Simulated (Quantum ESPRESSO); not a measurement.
# Strain and the band edges of InP

Aim: how do the band edges of InP move and split under small strains?

Program: Quantum ESPRESSO 7.5. Level of theory: DFT LDA, scalar-relativistic, plane waves, GBRV ultrasoft pseudopotentials. Results are calculated unless marked as measured.

The database entry behind the starting cell differs from later determinations by our own check (0.1 to 0.3 % short, probably kX units), so it need not match the best structure at ambient conditions.

## 1. Set-up

The structure is cubic, space group F-43m (No. 216). Conventional cell: a = 5.861 Å, b = 5.861 Å, c = 5.861 Å, α = 90.00°, β = 90.00°, γ = 90.00°. In has 4 P at 2.54 Å nearest. P has 4 In at 2.54 Å nearest. Farther neighbours are not listed.

## 2. Ground state

The self-consistent density of the unstrained cell, on which its band runs build.

Contents of scf.in:

```
&control
   calculation = 'scf'
   prefix = 'x'
   outdir = './tmp'
   pseudo_dir = './pseudo'
   tprnfor = .true.
   tstress = .true.
/
&system
   ibrav = 0
   nat = 2
   ntyp = 2
   ecutwfc = 40.0
   ecutrho = 240.0
   occupations = 'fixed'
   nbnd = 11
/
&electrons
   conv_thr = 1.0d-12
   mixing_beta = 0.7
   electron_maxstep = 100
/
ATOMIC_SPECIES
 In    114.8180  In.upf
 P      30.9738  P.upf
CELL_PARAMETERS angstrom
     0.000000000    2.930500000    2.930500000
     2.930500000    0.000000000    2.930500000
     2.930500000    2.930500000    0.000000000
ATOMIC_POSITIONS crystal
 In     0.000000000   0.000000000   0.000000000
 P      0.250000000   0.250000000   0.250000000
K_POINTS automatic
 10 10 10 0 0 0
```

The run is started by

```sh
$ OMP_NUM_THREADS=1 mpirun -n 4 pw.x -nk 4 -in scf.in > scf.out
```

What it wrote:

```text
Program PWSCF v.7.5

     This program is part of the open-source Quantum ESPRESSO suite
     for quantum simulation of materials; please cite
         "P. Giannozzi et al., J. Phys.:Condens. Matter 21 395502 (2009);
         "P. Giannozzi et al., J. Phys.:Condens. Matter 29 465901 (2017);
         "P. Giannozzi et al., J. Chem. Phys. 152 154105 (2020);
     in publications or presentations arising from this work. More details at

     Message from routine setup:
[...]
Total force =     0.000000     Total SCF correction =     0.000000

     Computing stress (Cartesian axis) and pressure

          total   stress  (Ry/bohr**3)                   (kbar)     P=      -18.60
  -0.00012645   0.00000000   0.00000000          -18.60        0.00        0.00
  -0.00000000  -0.00012645   0.00000000           -0.00      -18.60        0.00
   0.00000000   0.00000000  -0.00012645            0.00        0.00      -18.60

     Writing all to output data dir ./tmp/x.save/ :
     XML data file, charge density, pseudopotentials, collected wavefunctions

   JOB DONE.
[key lines of the parts left out:]
!    total energy              =    -148.70343246 Ry
convergence has been achieved in  12 iterations
```

The job ended after 5.1 s (4 MPI ranks of Arm Neoverse V2, shared host; peak memory 0.08 GiB; 20 s of CPU time).

Numbers from this step:

```yaml
free_energy: -2023.2133 eV
energy_per_atom: -1011.6066 eV
volume_per_atom: 25.17 Å³
pressure: -1.86 GPa
gap_on_the_ground_state_mesh: 0.4574 eV
```

At this level the gap is 0.46 eV on the k-mesh of the self-consistent run, which can miss the band edges.

## 3. Effective masses

Central differences along 13 directions give the curvature at each extremum. Two step lengths are used, which the caption names.

Contents of bands.in:

```
&control
  verbosity = 'high'
   calculation = 'bands'
   prefix = 'x'
   outdir = './tmp'
   pseudo_dir = './pseudo'
/
&system
  nbnd = 17
   ibrav = 0
   nat = 2
   ntyp = 2
   ecutwfc = 40.0
   ecutrho = 240.0
   occupations = 'fixed'
/
&electrons
  diago_full_acc = .true.
  diago_thr_init = 1.0d-9
   conv_thr = 1.0d-12
   mixing_beta = 0.7
   electron_maxstep = 100
/
ATOMIC_SPECIES
 In    114.8180  In.upf
 P      30.9738  P.upf
CELL_PARAMETERS angstrom
     0.000000000    2.930500000    2.930500000
     2.930500000    0.000000000    2.930500000
     2.930500000    2.930500000    0.000000000
ATOMIC_POSITIONS crystal
 In     0.000000000   0.000000000   0.000000000
 P      0.250000000   0.250000000   0.250000000
K_POINTS crystal
 159
   0.000000000  0.000000000  0.000000000 1
   0.000000000  0.003731228  0.003731228 1
   0.003731228  0.000000000  0.003731228 1
   0.003731228  0.003731228  0.000000000 1
   0.002638377  0.002638377  0.005276754 1
  -0.002638377  0.002638377  0.000000000 1
   0.002638377  0.005276754  0.002638377 1
  -0.002638377  0.000000000  0.002638377 1
      [... 151 more points cut here ...]
```

The run is started by

```sh
$ OMP_NUM_THREADS=1 mpirun -n 4 pw.x -nk 4 -in bands.in > bands.out
```

What it wrote:

```text
[banner, memory and clock lines left out]
Program PWSCF v.7.5

     Atomic positions and unit cell read from directory:
     ./tmp/x.save/

     Message from routine setup:
     using ibrav=0 with symmetry is DISCOURAGED, use correct ibrav instead

     G-vector sticks info

     bravais-lattice index     =            0
     lattice parameter (alat)  =       7.8317  a.u.
     unit-cell volume          =     339.6658 (a.u.)^3
     number of atoms/cell      =            2
     number of atomic types    =            2
     number of electrons       =        18.00
[...]
k = 0.0053-0.0000 0.0000 (  1459 PWs)   bands (ev):

    -7.4230  -7.4230  -7.4230  -7.2683  -7.2682  -4.8393   6.7276   6.7337
[...]
17.7281

          k =-0.0000 0.0053 0.0000 (  1459 PWs)   bands (ev):

[...]
17.7281

          k = 0.0000-0.0000 0.0053 (  1459 PWs)   bands (ev):

[...]
17.7281

     [... levels at further points cut ...]
          k = 0.0114-0.0114-0.0114 (  1459 PWs)   bands (ev):

    -7.4234  -7.4229  -7.4229  -7.2682  -7.2682  -4.8365   6.6463   6.7306
     6.7306   7.2700  10.6762  10.6819  10.6819  14.9859  16.1395  16.1395
    17.7091

     XML data file, pseudopotentials, collected wavefunctions
```

It took 13 s on 4 MPI ranks; peak memory 0.08 GiB; 53 s of CPU time.

This step gave:

```
gap                             : 0.4573 eV
least direct gap at the extrema : 0.4573 eV
```

Principal masses from central differences at 0.008 and 0.03 1/Å; none where several bands meet, where no mass tensor could be fitted or where the gap at the point is too small for a parabola; 0.04 and 0.08 1/Å away from Γ, extrapolated to zero step, since the plane-wave count jumps with k. Band extrema:

```
      band  point  k1  k2   k3  valleys in the zone  degeneracy  E - E_VBM (eV)  direct gap there (eV)  m1 (m_e)  m2 (m_e)  m3 (m_e)  DOS mass of one valley (m_e)  conductivity mass (m_e)  non-parabolicity (1/eV)
conduction      Γ   0   0    0                    1           1          0.4573                 0.4573    0.0371    0.0371    0.0371                        0.0371                   0.0371                      2.2
conduction      L   0   0  0.5                    4           1           1.293                  2.292     0.132     0.132      2.16                         0.336                    0.193                        -
   valence      Γ   0   0    0                    1           3               0                 0.4573         -         -         -                             -                        -                        -
```

The refined gap is 0.457 eV, within a few meV of the value on the ground-state mesh. The valence top is threefold here, which spin–orbit coupling would split.

## 4. Ground state of the strained cell: uniform, +1 %

Uniform scaling of the cell gives the volume potentials and the stiffness against it.

The cell differs from the one that the last finished run ended in (a 4.144 → 4.186 Å, b 4.144 → 4.186 Å, c 4.144 → 4.186 Å).

Edit scf.in of step 2 so:

```diff
@@ -18,3 +18,3 @@
 &electrons
-   conv_thr = 1.0d-12
+   conv_thr = 1.0d-10
    mixing_beta = 0.7
@@ -26,5 +26,5 @@
 CELL_PARAMETERS angstrom
-     0.000000000    2.930500000    2.930500000
-     2.930500000    0.000000000    2.930500000
-     2.930500000    2.930500000    0.000000000
+     0.000000000    2.959805000    2.959805000
+     2.959805000    0.000000000    2.959805000
+     2.959805000    2.959805000    0.000000000
 ATOMIC_POSITIONS crystal
@@ -33,2 +33,2 @@
 K_POINTS automatic
- 10 10 10 0 0 0
+ 8 8 8 0 0 0
```

The run is started by

```sh
$ OMP_NUM_THREADS=1 mpirun -n 4 pw.x -nk 4 -in scf.in > scf.out
```

What it wrote:

```text
[banner, memory and clock lines left out]
Program PWSCF v.7.5

     Message from routine setup:
     using ibrav=0 with symmetry is DISCOURAGED, use correct ibrav instead

     G-vector sticks info

     bravais-lattice index     =            0
     lattice parameter (alat)  =       7.9100  a.u.
     unit-cell volume          =     349.9580 (a.u.)^3
     number of atoms/cell      =            2
     number of atomic types    =            2
     number of electrons       =        18.00
[...]
atom    2 type  2   force =    -0.00000000    0.00000000    0.00000000

     Total force =     0.000000     Total SCF correction =     0.000000

     Computing stress (Cartesian axis) and pressure

          total   stress  (Ry/bohr**3)                   (kbar)     P=      -36.66
  -0.00024919   0.00000000   0.00000000          -36.66        0.00        0.00
   0.00000000  -0.00024919   0.00000000            0.00      -36.66        0.00
  -0.00000000   0.00000000  -0.00024919           -0.00        0.00      -36.66

     XML data file, charge density, pseudopotentials, collected wavefunctions
[key lines of the parts left out:]
!    total energy              =    -148.70173194 Ry
convergence has been achieved in  10 iterations
```

It took 3.6 s on 4 MPI ranks; peak memory 0.25 GiB; 14 s of CPU time.

The run ends at a pressure of -3.67 GPa.

## 5. Strained cell: uniform, +1 %

The levels at the band extrema in this cell.

Contents of bands.in:

```
&control
  verbosity = 'high'
   calculation = 'bands'
   prefix = 'x'
   outdir = './tmp'
   pseudo_dir = './pseudo'
/
&system
  nbnd = 17
   ibrav = 0
   nat = 2
   ntyp = 2
   ecutwfc = 40.0
   ecutrho = 240.0
   occupations = 'fixed'
/
&electrons
  diago_full_acc = .true.
  diago_thr_init = 1.0d-9
   conv_thr = 1.0d-10
   mixing_beta = 0.7
   electron_maxstep = 100
/
ATOMIC_SPECIES
 In    114.8180  In.upf
 P      30.9738  P.upf
CELL_PARAMETERS angstrom
     0.000000000    2.959805000    2.959805000
     2.959805000    0.000000000    2.959805000
     2.959805000    2.959805000    0.000000000
ATOMIC_POSITIONS crystal
 In     0.000000000   0.000000000   0.000000000
 P      0.250000000   0.250000000   0.250000000
K_POINTS crystal
 2
   0.000000000  0.000000000  0.000000000 1
   0.000000000  0.000000000  0.000000000 1
```

The run is started by

```sh
$ OMP_NUM_THREADS=1 mpirun -n 4 pw.x -nk 4 -in bands.in > bands.out
```

What it wrote:

```text
[banner, memory and clock lines left out]
Program PWSCF v.7.5

     Atomic positions and unit cell read from directory:
     ./tmp/x.save/

     Message from routine setup:
     using ibrav=0 with symmetry is DISCOURAGED, use correct ibrav instead

     Message from routine divide_et_impera:
     suboptimal parallelization: some nodes have no k-points

     G-vector sticks info

     bravais-lattice index     =            0
     lattice parameter (alat)  =       7.9100  a.u.
     unit-cell volume          =     349.9580 (a.u.)^3
     number of atoms/cell      =            2
[...]
Davidson diagonalization with overlap

     Computing kpt #:     1  of     1 on this pool

     ethr =  1.00E-09,  avg # of iterations = 26.0

     End of band structure calculation

          k = 0.0000 0.0000 0.0000 (  1459 PWs)   bands (ev):

    -7.7354  -7.7354  -7.7354  -7.5951  -7.5951  -5.0101   6.3619   6.3619
     6.3619   6.6585  10.3029  10.3029  10.3029  14.4567  15.7402  15.7402
    17.2856

          k = 0.0000 0.0000 0.0000 (  1459 PWs)   bands (ev):

    -7.7354  -7.7354  -7.7354  -7.5951  -7.5951  -5.0101   6.3619   6.3619
     6.3619   6.6585  10.3029  10.3029  10.3029  14.4567  15.7402  15.7402
    17.2856

     XML data file, pseudopotentials, collected wavefunctions
```

Wall time 1.2 s (4 MPI ranks); peak memory 0.25 GiB; 4.3 s of CPU time.

From the highest filled level of the list; bands 1 to 9 are filled. Levels at the listed points:

```
k1  k2  k3  band 7 (eV)  band 8 (eV)  band 9 (eV)  band 10 (eV)  band 11 (eV)  band 12 (eV)
 0   0   0            0            0            0        0.2967         3.941         3.941
 0   0   0            0            0            0        0.2967         3.941         3.941
```

## 6. Ground state of the strained cell: uniform, -1 %

The same strain reversed: the difference of the two runs gives the linear term.

The cell differs from the one that the last finished run ended in (a 4.186 → 4.103 Å, b 4.186 → 4.103 Å, c 4.186 → 4.103 Å).

Edit scf.in of step 4 so:

```diff
@@ -26,5 +26,5 @@
 CELL_PARAMETERS angstrom
-     0.000000000    2.959805000    2.959805000
-     2.959805000    0.000000000    2.959805000
-     2.959805000    2.959805000    0.000000000
+     0.000000000    2.901195000    2.901195000
+     2.901195000    0.000000000    2.901195000
+     2.901195000    2.901195000    0.000000000
 ATOMIC_POSITIONS crystal
```

The run is started by

```sh
$ OMP_NUM_THREADS=1 mpirun -n 4 pw.x -nk 4 -in scf.in > scf.out
```

What it wrote:

```text
[banner, memory and clock lines left out]
Program PWSCF v.7.5

     Message from routine setup:
     using ibrav=0 with symmetry is DISCOURAGED, use correct ibrav instead

     G-vector sticks info

     bravais-lattice index     =            0
     lattice parameter (alat)  =       7.7534  a.u.
     unit-cell volume          =     329.5774 (a.u.)^3
     number of atoms/cell      =            2
     number of atomic types    =            2
     number of electrons       =        18.00
[...]
atom    2 type  2   force =     0.00000000   -0.00000000    0.00000000

     Total force =     0.000000     Total SCF correction =     0.000000

     Computing stress (Cartesian axis) and pressure

          total   stress  (Ry/bohr**3)                   (kbar)     P=        2.28
   0.00001552  -0.00000000  -0.00000000            2.28       -0.00       -0.00
  -0.00000000   0.00001552  -0.00000000           -0.00        2.28       -0.00
  -0.00000000  -0.00000000   0.00001552           -0.00       -0.00        2.28

     XML data file, charge density, pseudopotentials, collected wavefunctions
[key lines of the parts left out:]
!    total energy              =    -148.70343564 Ry
convergence has been achieved in  10 iterations
```

Run time: 3.5 s. Hardware: 4 MPI ranks; peak memory 0.25 GiB; 14 s of CPU time.

The run ends at a pressure of 0.23 GPa.

## 7. Strained cell: uniform, -1 %

Edit bands.in of step 5 so:

```diff
@@ -27,5 +27,5 @@
 CELL_PARAMETERS angstrom
-     0.000000000    2.959805000    2.959805000
-     2.959805000    0.000000000    2.959805000
-     2.959805000    2.959805000    0.000000000
+     0.000000000    2.901195000    2.901195000
+     2.901195000    0.000000000    2.901195000
+     2.901195000    2.901195000    0.000000000
 ATOMIC_POSITIONS crystal
```

The run is started by

```sh
$ OMP_NUM_THREADS=1 mpirun -n 4 pw.x -nk 4 -in bands.in > bands.out
```

What it wrote:

```text
[banner, memory and clock lines left out]
Program PWSCF v.7.5

     Atomic positions and unit cell read from directory:
     ./tmp/x.save/

     Message from routine setup:
     using ibrav=0 with symmetry is DISCOURAGED, use correct ibrav instead

     Message from routine divide_et_impera:
     suboptimal parallelization: some nodes have no k-points

     G-vector sticks info

     bravais-lattice index     =            0
     lattice parameter (alat)  =       7.7534  a.u.
     unit-cell volume          =     329.5774 (a.u.)^3
     number of atoms/cell      =            2
[...]
Davidson diagonalization with overlap

     Computing kpt #:     1  of     1 on this pool

     ethr =  1.00E-09,  avg # of iterations = 26.0

     End of band structure calculation

          k = 0.0000 0.0000 0.0000 (  1411 PWs)   bands (ev):

    -7.1023  -7.1023  -7.1023  -6.9316  -6.9316  -4.6606   7.1268   7.1268
     7.1268   7.7441  11.0642  11.0642  11.0642  15.5012  16.6009  16.6009
    18.1851

          k = 0.0000 0.0000 0.0000 (  1411 PWs)   bands (ev):

    -7.1023  -7.1023  -7.1023  -6.9316  -6.9316  -4.6606   7.1268   7.1268
     7.1268   7.7441  11.0642  11.0642  11.0642  15.5012  16.6009  16.6009
    18.1851

     XML data file, pseudopotentials, collected wavefunctions
```

Run time: 1.1 s. Hardware: 4 MPI ranks; peak memory 0.25 GiB.

From the highest filled level of the list; bands 1 to 9 are filled. Levels at the listed points:

```
k1  k2  k3  band 7 (eV)  band 8 (eV)  band 9 (eV)  band 10 (eV)  band 11 (eV)  band 12 (eV)
 0   0   0            0            0            0        0.6174         3.937         3.937
 0   0   0            0            0            0        0.6174         3.937         3.937
```

## 8. Ground state of the strained cell: along z, +1 %

A stretch along z lowers the symmetry: it can split degenerate edges and shift valleys on the z axis against those on x and y.

The cell differs from the one that the last finished run ended in (a 4.103 → 4.165 Å, b 4.103 → 4.165 Å, c 4.103 → 4.144 Å, γ 60.0 → 59.7°).

Edit scf.in of step 6 so:

```diff
@@ -26,5 +26,5 @@
 CELL_PARAMETERS angstrom
-     0.000000000    2.901195000    2.901195000
-     2.901195000    0.000000000    2.901195000
-     2.901195000    2.901195000    0.000000000
+     0.000000000    2.930500000    2.959805000
+     2.930500000    0.000000000    2.959805000
+     2.930500000    2.930500000    0.000000000
 ATOMIC_POSITIONS crystal
```

The run is started by

```sh
$ OMP_NUM_THREADS=1 mpirun -n 4 pw.x -nk 4 -in scf.in > scf.out
```

What it wrote:

```text
[banner, memory and clock lines left out]
Program PWSCF v.7.5

     Message from routine setup:
     using ibrav=0 with symmetry is DISCOURAGED, use correct ibrav instead

     G-vector sticks info

     bravais-lattice index     =            0
     lattice parameter (alat)  =       7.8709  a.u.
     unit-cell volume          =     343.0624 (a.u.)^3
     number of atoms/cell      =            2
     number of atomic types    =            2
     number of electrons       =        18.00
[...]
atom    2 type  2   force =     0.00000000    0.00000000    0.00000000

     Total force =     0.000000     Total SCF correction =     0.000000

     Computing stress (Cartesian axis) and pressure

          total   stress  (Ry/bohr**3)                   (kbar)     P=      -24.98
  -0.00015956  -0.00000000   0.00000000          -23.47       -0.00        0.00
  -0.00000000  -0.00015956  -0.00000000           -0.00      -23.47       -0.00
  -0.00000000  -0.00000000  -0.00019040           -0.00       -0.00      -28.01

     XML data file, charge density, pseudopotentials, collected wavefunctions
[key lines of the parts left out:]
!    total energy              =    -148.70286739 Ry
convergence has been achieved in  10 iterations
```

Run time: 5.2 s. Hardware: 4 MPI ranks; peak memory 0.25 GiB.

The run ends at a pressure of -2.50 GPa.

## 9. Strained cell: along z, +1 %

Edit bands.in of step 7 so:

```diff
@@ -27,5 +27,5 @@
 CELL_PARAMETERS angstrom
-     0.000000000    2.901195000    2.901195000
-     2.901195000    0.000000000    2.901195000
-     2.901195000    2.901195000    0.000000000
+     0.000000000    2.930500000    2.959805000
+     2.930500000    0.000000000    2.959805000
+     2.930500000    2.930500000    0.000000000
 ATOMIC_POSITIONS crystal
```

The run is started by

```sh
$ OMP_NUM_THREADS=1 mpirun -n 4 pw.x -nk 4 -in bands.in > bands.out
```

What it wrote:

```text
[banner, memory and clock lines left out]
Program PWSCF v.7.5

     Atomic positions and unit cell read from directory:
     ./tmp/x.save/

     Message from routine setup:
     using ibrav=0 with symmetry is DISCOURAGED, use correct ibrav instead

     Message from routine divide_et_impera:
     suboptimal parallelization: some nodes have no k-points

     G-vector sticks info

     bravais-lattice index     =            0
     lattice parameter (alat)  =       7.8709  a.u.
     unit-cell volume          =     343.0624 (a.u.)^3
     number of atoms/cell      =            2
[...]
Davidson diagonalization with overlap

     Computing kpt #:     1  of     1 on this pool

     ethr =  1.00E-09,  avg # of iterations = 40.0

     End of band structure calculation

          k = 0.0000 0.0000 0.0000 (  1459 PWs)   bands (ev):

    -7.5307  -7.5267  -7.5267  -7.3786  -7.3781  -4.8958   6.5773   6.6257
     6.6257   7.0125  10.5462  10.5462  10.5628  14.7952  15.9428  16.0964
    17.4386

          k = 0.0000 0.0000 0.0000 (  1459 PWs)   bands (ev):

    -7.5307  -7.5267  -7.5267  -7.3786  -7.3781  -4.8958   6.5773   6.6257
     6.6257   7.0125  10.5462  10.5462  10.5628  14.7952  15.9428  16.0964
    17.4386

     XML data file, pseudopotentials, collected wavefunctions
```

Elapsed: 1.2 s, on 4 MPI ranks; peak memory 0.25 GiB.

From the highest filled level of the list; bands 1 to 9 are filled. Levels at the listed points:

```
k1  k2  k3  band 7 (eV)  band 8 (eV)  band 9 (eV)  band 10 (eV)  band 11 (eV)  band 12 (eV)
 0   0   0      -0.0484            0            0        0.3868         3.921         3.921
 0   0   0      -0.0484            0            0        0.3868         3.921         3.921
```

(Part 1 of 2 ends here.)

[Launcher and loader lines and one remark on files are left out of these logs.]

[Logs are printed without paths, hosts, clocks, repeated set-up lines and the standing remarks that a program may print on its own settings, such as how far it seeks lower states.]

[Hosts, paths, dates, database ids (printed as entryN), source tags and the programs' standing remarks are cut or masked in the printed files.]
